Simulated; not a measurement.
# AlN (P6_3mc): Si_Al, q = 0, part 2 of 2

Wanted: the geometry of Si_Al at charge 0 in AlN (P6_3mc), and the states that it brings. We take a cell of 72 host atoms with 1 Al taken out and 1 Si put in.

Plane-wave PAW DFT, r2SCAN and HSE06; relaxation and single points of a defect supercell.

So far: The starting structure; Geometry, r2SCAN.

**3. Geometry, HSE06**

Level of this step: plane-wave PAW DFT, HSE06; relaxation of all atoms of a supercell; PAW set soft_1.

A change of functional changes the forces, most of all where a carrier localises, so the structure is relaxed again under HSE06.

The input, q0_M1.hrelax/input.yaml:

```yaml
crystal:
  checkpoint: "../q0_M1.relax.run"
  host: checkpoint
basis:
  ecutwfc: 420
  xc_grid: 2
hamiltonian:
  xc: hse06
  pseudopotentials: { kind: paw, paw: { folder: soft_1 } }
kpoints:
  mp_grid: { grid: [1, 1, 1], shift: [0.25, 0.25, 0.25] }
magnetization:
  spin_polarized: true
  initial_magnetization: 1
  spin_locking: { lock_magnetization: hard }
scf:
  occupations: { method: fixed }
  max_iter: 100
output:
  forces: true
  charged_corrections:
    epsilon: [4.49, 4.49, 4.72]
    static_epsilon: [8.15, 8.15, 9.65]
    defect_position: [0.444444, 0.555556, 0.499602]
relax:
  f_tol: 0.03
  max_steps: 40
  escape_saddle: false
checkpoint:
  write: "../q0_M1.hrelax.run"
  compress: false
  write_wavefunctions: true
  write_every: 100000
```

Command:

```
$ dft run input.yaml --threads 8 --pin off --max-ram 18841MiB --backend cpu --events-out ev --progress --plain --runs-dir out
```

Numbers of over 12 decimals in the logs are rounded to 6 here.

The log of the run:

```text
[...]
Warning: kpoints.mp_grid.shift: disabling space-group detection — at a shift other than 0 and half a step a hybrid functional's run that is held to the crystal's symmetry can end above its lowest state, and by default nothing tells of it, so the full k-mesh [...]
crystal.checkpoint: the structure is that of <dir>, a `relax` run, at its step 8: its result, under r2scan at a charge of 0 e; 72 atoms read, 0 with a starting moment; this deck's functional is hse06; no density is read with it (checkpoint.read); [...]
exact exchange: scf.exx.singularity resolves to wigner_seitz, which cuts the screened interaction at the faces of the exchange supercell's Wigner-Seitz cell, so that each pair interacts once, at the shortest of its separations (the periodic images that this [...]
[...]
davidson cushion auto → on  (no smearing: the cushion is to keep the highest requested band from converging to the state above it; pin scf.eigensolver.cushion to override)
Crystal: 72 atoms, lattice volume = 748.907 Å³
Basis set: ecut = 420 eV, 14685 PW (Γ), exchange–correlation on 128×128×144 points (8 copies of the dense FFT grid, shifted against one another)
Bands: 217, of which v1, the nominal top of the filled ones, is band 145 counted from 1 (144 counted from 0)
Symmetry: 1 space group operations
k-points: 1
[...]
Starting moments: Σ|m| = 1 μB on 72 of 72 sites
[...]
SCF iter  14: F=-33368.943397 eV  HF=-33368.943397 eV  |F-HF|=1.80e-9  |Δ(HF+E_count)|=   1.12e-9  Δρ=4.98e-7 (↑4.90e-7 ↓4.98e-7)  dr2=1.70e-9  dr2_m=1.09e-9  M=1.000 μB ∫|m|=1.053 μB  ethr=4.01e-11  ⟨swp⟩=4.0  Hψ=1174  notcnv=0
SCF 1 converged in 14 iterations: F = -33368.943397 eV  dr2 = 1.70e-9
[...]
Starting moments: Σ|m| = 1 μB on 72 of 72 sites; this step starts from the density that it was given
[...]
Exchange kernel: α = 0.2500, screened, ω = 0.2079 Å⁻¹, Wigner–Seitz truncation, v(0) = 858.6100 eV·Å³, q-mesh 1×1×1, nearest image of the exchange supercell L = 9.32 Å, pair-density grid 45×45×48, without the augmentation charges, whose exchange is taken in [...]
Frozen-core exchange: fock
[...]
SCF iter   6: F=-33385.826883 eV  HF=-33385.826896 eV  |F-HF|=1.36e-5  |Δ(HF+E_count)|=   3.53e-5  Δρ=2.79e-5 (↑2.79e-5 ↓2.47e-5)  dr2=1.70e-5  dr2_m=2.17e-7  M=1.000 μB ∫|m|=1.069 μB  ethr=3.42e-8  ⟨swp⟩=4.0  Hψ=1028  notcnv=0  defer=2
SCF 2 stopped early in 6 iterations: F = -33385.826883 eV  dr2 = 1.70e-5
  Residual-converged pass: ⟨swp⟩=3.0  Hψ=1100  notcnv=0  max |occ|·‖R‖ = 5.1e-6 eV (tolerance 6.7e-6 eV)  dr2=1.63e-5  dr2_m=2.19e-7  dr2_onsite=1.02e-6  max |Δocc| = 0.0e0
hybrid outer 1: dexx = +1.064e-1 eV, tail = 7.26e-5 eV
SCF iter   1: F=—  HF=-33385.826297 eV  |F-HF|=—  |Δ(HF+E_count)|=         —  Δρ=1.16e-5 (↑1.01e-5 ↓1.16e-5)  dr2=3.64e-6  dr2_m=4.52e-8  M=1.000 μB ∫|m|=1.069 μB  β_m=0.30  ethr=1.26e-7  ⟨swp⟩=3.0  Hψ=976  notcnv=0
[...]
SCF iter   5: F=-33385.826298 eV  HF=-33385.826298 eV  |F-HF|=1.78e-8  |Δ(HF+E_count)|=   1.02e-8  Δρ=1.14e-6 (↑8.47e-7 ↓1.14e-6)  dr2=2.67e-8  dr2_m=1.47e-9  M=1.000 μB ∫|m|=1.069 μB  ethr=4.51e-11  ⟨swp⟩=5.5  Hψ=1434  notcnv=0  defer=1
SCF 3 converged in 5 iterations: F = -33385.826298 eV  dr2 = 2.67e-8
[...]
hybrid outer 2: dexx = +1.746e-6 eV, tail = 6.18e-8 eV, Δε = 1.17e-3 eV (about 3.91e-5 eV left of the loop's levels), ΔF = 1.32e-3 eV/Å (tail 3.00e-4)
this state was not tested for a lower state beside it, because the functional holds exact exchange (a hybrid, or Hartree-Fock), whose exchange loop this test does not read (fock_operator); [...]
relax step   1: F+E_penalty+E_count = -33385.82629823 eV  Δ(F+E_penalty+E_count) = +0.000e0 eV  max|allowed force component| = 5.700e-2 eV/Å  Δτ_max = 0.0000 Å  (25 SCF iters, accepted)
[...]
relax step   2: F+E_penalty+E_count = -33385.82676403 eV  Δ(F+E_penalty+E_count) = -4.658e-4 eV  max|allowed force component| = 4.082e-2 eV/Å  Δτ_max = 0.0019 Å  (7 SCF iters, accepted)
[...]
relax step   3: F+E_penalty+E_count = -33385.82696585 eV  Δ(F+E_penalty+E_count) = -2.018e-4 eV  max|allowed force component| = 8.767e-3 eV/Å  Δτ_max = 0.0019 Å  (8 SCF iters, accepted)
hybrid SCF converged: 2 outer / 8 inner (+0 warm-up), last move |dexx| = 5.44e-9 eV, tail = 3.59e-8 eV
Magnetization: 1.0000 μB (145.0000 up, 144.0000 down)
Absolute magnetization: 1.0728 μB (∫|ρ↑−ρ↓|, with the PAW one-centre terms)
[...]
Per-site moments (μB) at R_I (Å): [(0.000678305, 0.772433), (0.00968016, 0.776814), (0.027079, 0.767617), [... 69 left out ...]
Free energy (F): -33385.826966 eV
[...]
Internal energy: -33385.826966 eV  (E = F + TS)
E sigma→0 (E₀):  -33385.826966 eV
Fermi energy:    10.887250 (↑ 10.887250, ↓ 6.035946) eV
[...]
--- Forces (eV/Å), atoms counted from 1 ---
  atom   1  Al    -0.00020120     0.00043407    -0.00068791
  atom   2  Al     0.00359437    -0.00015336    -0.00151907
  [... 8 atoms left out ...]
  atom  11  N      0.00105434    -0.00129282     0.00136156
  [... 1 atom left out ...]
  atom  13  Al    -0.00097326    -0.00143140    -0.00271154
  [... 12 atoms left out ...]
  atom  26  Al    -0.00351935    -0.00021296    -0.00144379
  [... 7 atoms left out ...]
  atom  34  Si    -0.00012584     0.00876717    -0.00596653
  atom  35  N     -0.00089569    -0.00185390     0.00121535
  [... 1 atom left out ...]
  atom  37  Al     0.00036539    -0.00146827    -0.00246700
  [... 2 atoms left out ...]
  atom  40  N      0.00041436    -0.00170247     0.00220032
  atom  41  Al    -0.00013687    -0.00186356    -0.00531454
  [... 1 atom left out ...]
  atom  43  N     -0.00068010    -0.00448270     0.00214122
  [... 29 atoms left out ...]
  max |Σ_I F_I| component: 4.43e-4 eV/Å
--- Band table (eV) ---
[...]
guard bands above this table: 20 of the run's 217 bands. The solve was not asked for them (output.publish_guard_bands: true or output.eigenvalues: true publishes all)
--- Relaxed structure (3 steps of the walk, 3 accepted, 0 SCFs on fresh bases) ---
  F+E_penalty+E_count = -33385.82696585 eV   max|allowed force component| = 8.767e-3 eV/Å
  atoms:
    - { symbol: Al, position: [0.222588, 0.110940, 0.247151] }
    - { symbol: Al, position: [0.124796, 0.228928, 0.502438] }
    [... 8 atoms left out ...]
    - { symbol: N, position: [0.228521, 0.455081, 0.435982] }
    [... 1 atom left out ...]
    - { symbol: Al, position: [0.221826, 0.443930, 0.749028] }
    [... 12 atoms left out ...]
    - { symbol: Al, position: [0.438252, 0.228871, 0.502285] }
    [... 7 atoms left out ...]
    - { symbol: Si, position: [0.432659, 0.531122, 0.505705] }
    - { symbol: N, position: [0.560438, 0.454885, 0.435741] }
    [... 1 atom left out ...]
    - { symbol: Al, position: [0.556155, 0.443882, 0.748953] }
    [... 2 atoms left out ...]
    - { symbol: N, position: [0.447015, 0.559320, 0.685943] }
    - { symbol: Al, position: [0.553869, 0.773643, 0.252426] }
    [... 1 atom left out ...]
    - { symbol: N, position: [0.545530, 0.757915, 0.446145] }
    [... 29 atoms left out ...]
```

Elapsed: 5.3 min, on 8 threads of Arm Neoverse V2, shared host; peak memory 3.2 GiB.

No atom moved by 0.005 Å in the relaxation.

The largest force component ends at 0.0088 eV/Å, within the tolerance of 0.03 eV/Å. The energy fell by 0.00 eV.

Neighbours of Si34 at the end:

| atom | distance (Å) |
| --- | --- |
| N35 | 1.804 |
| N11 | 1.804 |
| N40 | 1.809 |
| N43 | 1.924 |
| Al2 | 2.843 |
| Al26 | 2.843 |
| Al37 | 2.964 |
| Al13 | 2.965 |

**4. Levels and charges at this geometry**

This run also reports how far each state near the gap is spread, and the spin density at the nuclei.

The input, q0_M1.hyb/input.yaml:

```yaml
crystal:
  checkpoint: "../q0_M1.hrelax.run"
  host: checkpoint
basis:
  ecutwfc: 420
  xc_grid: 2
hamiltonian:
  xc: hse06
  pseudopotentials: { kind: paw, paw: { folder: soft_1 } }
kpoints:
  mp_grid: { grid: [1, 1, 1], shift: [0.25, 0.25, 0.25] }
magnetization:
  spin_polarized: true
  initial_magnetization: 1
  spin_locking: { lock_magnetization: hard }
scf:
  occupations: { method: fixed }
  max_iter: 100
output:
  forces: true
  charged_corrections:
    epsilon: [4.49, 4.49, 4.72]
    static_epsilon: [8.15, 8.15, 9.65]
    defect_position: [0.444444, 0.555556, 0.499602]
  eigenvalues: true
  eigenstates: { localisation: true }
  populations: true
  efg: {}
  write_density: true
  write_potential: true
  volumetric_format: npy
checkpoint:
  read: "../q0_M1.hrelax.run"
  write: "../q0_M1.hyb.run"
  compress: false
  write_wavefunctions: false
  write_every: 100000
```

The log of the run:

```text
[...]
Crystal: 72 atoms, lattice volume = 748.907 Å³
Basis set: ecut = 420 eV, 14685 PW (Γ), exchange–correlation on 128×128×144 points (8 copies of the dense FFT grid, shifted against one another)
Bands: 217, of which v1, the nominal top of the filled ones, is band 145 counted from 1 (144 counted from 0)
Symmetry: 1 space group operations
k-points: 1
[...]
Stability of the state it starts from, as read at its close in the collinear treatment: not read, because the functional holds exact exchange (a hybrid, or Hartree-Fock), whose exchange loop this test does not read (fock_operator); its run was given moments
[...]
Frozen-core exchange: fock
[...]
atom  41  Al V_zz =    +0.666974   η = 0.6288   by run symmetry: not_imposed
[...]
atom  43  N  V_zz =    +2.743837   η = 0.0873   by run symmetry: not_imposed
[...]
--- Band table (eV) ---
[...]
--- Löwdin populations: 72 sites ---
  site symbol       q [e]    m [muB]
     0     Al      1.8841     0.0028
     1     Al      1.9650     0.1134
  [... 8 atoms left out ...]
    10      N      5.9858     0.0721
  [... 1 atom left out ...]
    12     Al      1.8858     0.0006
  [... 12 atoms left out ...]
    25     Al      1.9631     0.1123
  [... 7 atoms left out ...]
    33     Si      2.8018     0.2534
    34      N      5.9830     0.0682
  [... 1 atom left out ...]
    36     Al      1.8858     0.0005
  [... 2 atoms left out ...]
    39      N      5.9774     0.0412
    40     Al      1.8994     0.0027
  [... 1 atom left out ...]
    42      N      5.9765     0.0086
  [... 29 atoms left out ...]
  spilling = 0.008733 (of n_electrons = 289.000000)
[key lines of the parts left out:]
Magnetization: 1.0000 μB (145.0000 up, 144.0000 down)
Free energy (F): -33385.826966 eV
Fermi energy:    10.887274 (↑ 10.887274, ↓ 6.035945) eV
```

The job ended after 94 s (8 threads; peak memory 2.8 GiB).

From eigenstates.tsv, first k-point; energies on the run's zero. The participation number counts the atoms that a state is spread over, of 72; bands count from 0.

| spin | band | energy (eV) | occupation | participation | largest share on | share |
| --- | --- | --- | --- | --- | --- | --- |
| down | 138 | 5.662 | 1.00 | 45.6 | N39 | 0.04 |
| down | 139 | 5.674 | 1.00 | 40.0 | N51 | 0.05 |
| down | 140 | 5.843 | 1.00 | 41.6 | N36 | 0.04 |
| down | 141 | 5.871 | 1.00 | 39.8 | N27 | 0.05 |
| down | 142 | 5.910 | 1.00 | 39.5 | N27 | 0.04 |
| down | 143 | 6.036 | 1.00 | 39.9 | N51 | 0.05 |
| down | 144 | 12.815 | 0.00 | 51.2 | Si34 | 0.07 |
| down | 145 | 12.831 | 0.00 | 64.4 | Si34 | 0.04 |
| down | 146 | 13.025 | 0.00 | 61.2 | Si34 | 0.04 |
| down | 147 | 13.136 | 0.00 | 67.5 | Si34 | 0.03 |
| down | 148 | 13.188 | 0.00 | 66.6 | Al21 | 0.03 |
| up | 139 | 5.665 | 1.00 | 40.1 | N27 | 0.05 |
| up | 140 | 5.829 | 1.00 | 40.7 | N36 | 0.05 |
| up | 141 | 5.860 | 1.00 | 40.1 | N27 | 0.05 |
| up | 142 | 5.901 | 1.00 | 39.5 | N27 | 0.04 |
| up | 143 | 6.026 | 1.00 | 39.3 | N51 | 0.05 |
| up | 144 | 10.887 | 1.00 | 10.0 | Si34 | 0.23 |
| up | 145 | 12.800 | 0.00 | 66.4 | Si34 | 0.03 |
| up | 146 | 12.937 | 0.00 | 67.2 | Al37 | 0.03 |
| up | 147 | 13.101 | 0.00 | 67.2 | N43 | 0.02 |
| up | 148 | 13.159 | 0.00 | 63.8 | Al21 | 0.03 |
| up | 149 | 13.192 | 0.00 | 66.7 | Al70 | 0.02 |

Under HSE06 at one point at (¼, ¼, ¼), the highest filled state is spin up, spread over 10 of 72 atoms, and the lowest empty one, 1.91 eV above it, is spin up, spread over 66 of 72 atoms.

Valence electrons by atom (Löwdin), nearest atoms first, with the excess over far atoms of the same element, which can also hold differences between inequivalent host sites (the log counts sites from 0):

| atom | distance from the centre (Å) | electrons | excess |
| --- | --- | --- | --- |
| Si34 | 0.21 | 2.802 | - |
| N43 | 1.72 | 5.977 | -0.069 |
| N40 | 1.86 | 5.977 | -0.068 |
| N11 | 1.86 | 5.986 | -0.060 |
| N35 | 1.86 | 5.983 | -0.063 |
| Al2 | 3.01 | 1.965 | 0.077 |
| Al26 | 3.02 | 1.963 | 0.075 |
| Al41 | 3.03 | 1.899 | 0.011 |

The largest moments in the atoms' spheres: N11 0.05, N35 0.05, Si34 0.05, N40 0.03, N3 0.03, N8 0.01 μB.

Isotropic hyperfine couplings from the contact spin densities (Fermi contact term with core polarisation, no dipolar part), the largest:

| atom | isotope | distance from the centre (Å) | contact spin density (e/Å³) | A (MHz) |
| --- | --- | --- | --- | --- |
| Si34 | 29Si | 0.21 | 1.07 | -141.0 |
| Al45 | 27Al | 3.08 | 0.291 | 50.3 |
| N11 | 14N | 1.86 | 0.956 | 45.8 |
| N35 | 14N | 1.86 | 0.834 | 39.9 |
| N40 | 14N | 1.86 | 0.651 | 31.2 |
| Al29 | 27Al | 5.36 | 0.138 | 23.9 |
| Al10 | 27Al | 3.12 | 0.105 | 18.2 |
| Al53 | 27Al | 5.36 | 0.104 | 17.9 |
| N3 | 14N | 3.68 | 0.337 | 16.1 |
| N32 | 14N | 3.66 | 0.252 | 12.0 |

Spin density in the ac plane at fractional y = 0.556, through the centre, with atoms of Al and N and Si within 0.45 Å of it.

Ten even steps from '0' (-0.18 × 1e-2 e/Å³) to '9' (6.13 × 1e-2 e/Å³), each cell a mean:
```
00000000000000000000000000
00000000000000000000000000
00000000000000000000000000
00000000000000000000000000
00000000000000000000000000
00000000000000000000000000
00000000000000000000000000
00000000003972000000000000
00000000002761000000000000
00000000000000000000000000
00000000000000000000000000
00000000000100000000000000
00000000100000100000000000
00012210000000000122100000
00012220000000001222100000
00011211000000001221000000
00000110000000001100000000
00000000000000000000000000
00121000000000000002200000
00011000000000000001100000
00000000000000000000000000
00000000000000000000000000
00000000000000000000000000
00000000000000000000000000
```
Columns run along a (9.3 Å), rows up along c (10.0 Å). Atoms in or near the plane, at fractional coordinates: Al at (0.11, 0.50), N at (0.11, 0.19), Al at (0.11, 0.00), N at (0.11, 0.69), Si at (0.43, 0.51), N at (0.44, 0.19), Al at (0.45, 0.00), N at (0.45, 0.69), Al at (0.78, 0.50), N at (0.78, 0.19), Al at (0.78, 0.00), N at (0.78, 0.69).

Valence density in the ac plane at fractional y = 0.556, through the centre, with atoms of Al and N and Si within 0.45 Å of it. It is the smooth field of the valence electrons, not physical close to the nuclei.

Ten even steps from '0' (0.1 e/Å³) to '9' (3.4 e/Å³), each cell a mean:
```
00000011100000011100000111
00000011100000011100000111
00000000000000000000000000
00000000000000000000000000
00000000000000000000000000
01232000001221000012321000
14785100015873100026862000
14996200026994100038983000
02563100013652000014641000
00111000001221000001110000
00000000000000000000000000
00000000000000000000000000
00000011110001111100000111
00000011110000111100000111
00000001000000011000000000
00000000000000000000000000
00000000000000000000000000
01231000001221000012321000
14785100015874100026862100
14996200026994100038983100
02563100013652000014641000
01111000001211000001210000
00000000000000000000000000
00000000000000000000000000
```
Columns run along a (9.3 Å), rows up along c (10.0 Å). Atoms in or near the plane, at fractional coordinates: Al at (0.11, 0.50), N at (0.11, 0.19), Al at (0.11, 0.00), N at (0.11, 0.69), Si at (0.43, 0.51), N at (0.44, 0.19), Al at (0.45, 0.00), N at (0.45, 0.69), Al at (0.78, 0.50), N at (0.78, 0.19), Al at (0.78, 0.00), N at (0.78, 0.69).

Electrostatic potential energy in the ac plane at fractional y = 0.556, through the centre, with atoms of Al and N and Si within 0.45 Å of it. With pseudopotentials it is smooth inside the atoms' cores, unlike the true potential.

Values in eV, 13 rows by 16 columns, each cell a mean:
```
  1   0  -1   2   9   5  -2   1  -2   8   8  -2   1  -3   6   9
  9   6   6   9  10  10   7   5   8  10  10   8   5   7  10  10
  7   9   9   7   2   5   9   9   8   3   4   9   9   9   5   2
  3 -22 -20   3   0   4 -13 -24  -1   1   2  -4 -26 -11   3   0
  7 -17 -15   8   9   8 -10 -22   1   9   9   1 -21  -6   9   9
  3  -2  -2   5  10   6 -12 -17  -3   9   9   0  -1  -2   7  10
 -3   6   4  -1   8   2 -22 -19 -14   7   6  -3   9   0   3   9
  6  -2  -1   7   8   8   0  -5   5   8   9   3  -2   1   8  10
  9  10  10   9   7   9  10  10  10   8   8  10  10  10   8   7
  5  -2  -1   5  -2   3   2  -4   5  -1   0   5  -4   3   2  -2
  3 -30 -27   4   4   6 -20 -33  -4   5   5  -6 -33 -17   7   5
  8  -4  -2   8  10   9   1  -6   6  10  10   5  -6   2  10  10
 -1   3   1   0   9   3  -1   4  -3   8   7  -3   5  -2   5   9
```
Columns run along a (9.3 Å; values clipped at the 3rd and 97th percentile), rows up along c (10.0 Å). Atoms in or near the plane, at fractional coordinates: Al at (0.11, 0.50), N at (0.11, 0.19), Al at (0.11, 0.00), N at (0.11, 0.69), Si at (0.43, 0.51), N at (0.44, 0.19), Al at (0.45, 0.00), N at (0.45, 0.69), Al at (0.78, 0.50), N at (0.78, 0.19), Al at (0.78, 0.00), N at (0.78, 0.69).

**5. Outcome**

| Property | Result |
| --- | --- |
| charge | 0 |
| total moment | 1.00 μB, locked in the input |
| energy gained in the first finished relaxation of this state as set up | 2.74 eV, from the randomly displaced start |
| largest displacement from the ideal sites (HSE06) | 0.21 Å, counted against the far atoms |
| neighbours of Si34 (HSE06) | N 1.80, N 1.80, N 1.81, N 1.92, Al 2.84, Al 2.84 Å |
| move of Si34 off its site | 0.21 Å |
| highest filled state at the first k-point | spin up, spread over 10 of 72 atoms |
| lowest empty state at the first k-point | 1.91 eV above it, spin up, spread over 66 of 72 atoms |
| largest moment in an atom's sphere | 0.05 μB on N11, 1.9 Å from the centre; 2 others come within a tenth of that |
| largest contact hyperfine coupling | -141 MHz (29Si, Si34) |

At charge 0 the cell relaxes by 2.74 eV from its start (a figure that depends in part on that start) in its first finished relaxation; after the last one (HSE06) atoms stand up to 0.21 Å from the ideal sites; at the first k-point the highest filled state is spread over 10 of 72 atoms and the lowest empty one lies 1.91 eV above it. The energy fell by 2.739 eV from the randomly displaced start; against the sites as typed, Si34 ends farthest off, by 0.21 Å, once the mean shift is taken out. Limits: one k-point off the zone centre stands for the whole zone.

[Logs are printed without paths, hosts, clocks, repeated set-up lines and the standing remarks that a program may print on its own settings, such as how far it seeks lower states.]

[Hosts, paths, dates, database ids (printed as entryN), source tags and the programs' standing remarks are cut or masked in the printed files.]

[A defect's name tells the site on which it was built; relaxed atoms can leave that site.]

[For some hosts the program warned that the k-mesh of the response run may be too coarse for force constants and the static dielectric constant; such warnings are not shown here.]
